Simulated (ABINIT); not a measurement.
Two runs on MoS2 (P6_3/mmc).

The database entry behind the starting cell differs from later determinations by our own check (about 0.3 % long), so it need not match the best structure at ambient conditions.

```
Mo S
1.0
     3.16900    0.00000    0.00000
    -1.58450    2.74443    0.00000
     0.00000    0.00000   12.32400
Mo S
2 4
Direct
  0.33333 0.66667 0.25000
  0.66667 0.33333 0.75000
  0.33333 0.66667 0.62300
  0.66667 0.33333 0.12300
  0.33333 0.66667 0.87700
  0.66667 0.33333 0.37700
```

The cell and positions come from the Crystallography Open Database and are kept as given unless a step says otherwise.

The first (ABINIT, G0W0 on PBE, norm-conserving files, 6×6×1 mesh, 156 bands, screening to 130.6 eV, Godby-Needs plasmon pole) moved the gap on the mesh from 0.89 eV to 1.19 eV.

**Question.** What gap does the second give (ABINIT, evGW0 on PBE, norm-conserving files, 6×6×1 mesh, 156 bands, screening to 130.6 eV, Godby-Needs plasmon pole, carried to self-consistency)?

1.22 eV, that is +0.04 eV from the first. Updating the levels in G widens the gap a little.

The 6×6×1 mesh is coarse for this cell, which bears on the long-range parts of exchange and screening.

The many-body steps are scalar-relativistic: spin-orbit coupling is not in them.

Measured cost of this study's runs, whether or not they are used above (ABINIT, PBE, MoS2, 6 atoms, cutoff 36 Ha), all on 8 MPI ranks of Intel Xeon Platinum 8488C (Sapphire Rapids), shared host:

| run | k-mesh | bands | screening cutoff | frequencies | runs | wall time |
| --- | --- | --- | --- | --- | --- | --- |
| SCF | 6×6×2 | – | – | – | 1 | 28 s |
| states at fixed density | 6×6×1 | 170 | – | – | 1 | 59 s |
| screening | 6×6×1 | 156 | 4.8 Ha | plasmon pole | 1 | 67 s |
| G0W0 self-energy | 6×6×1 | 156 | 4.8 Ha | plasmon pole | 1 | 20 s |
| evGW0 self-energy, one cycle | 6×6×1 | 156 | 4.8 Ha | plasmon pole | 3 | 4.9 min each |

Each time is that of one step. Some steps read the files of earlier runs, which need not all be listed here.

[Paths, hosts, dates, memory and timing lines, banners, echoed tables and standing remarks are left out of the program output.]

[Logs are printed without paths, hosts, clocks, repeated set-up lines and the standing remarks that a program may print on its own settings, such as how far it seeks lower states.]

[Runs of the session that timed out or met a known fault of the program may be left out.]

[Hosts, paths, dates, database ids (printed as entryN), source tags and the programs' standing remarks are cut or masked in the printed files.]

[G0W0 gaps are taken among the corrected bands and points alone; a level outside them can change the order at an edge.]

[Where the unnamed code stands beside ABINIT at settings called matched, ABINIT's density can come from a denser mesh and the files from another edition; pairs whose starting gaps differed by over 0.03 eV were left out, so agreement reads better than it is.]
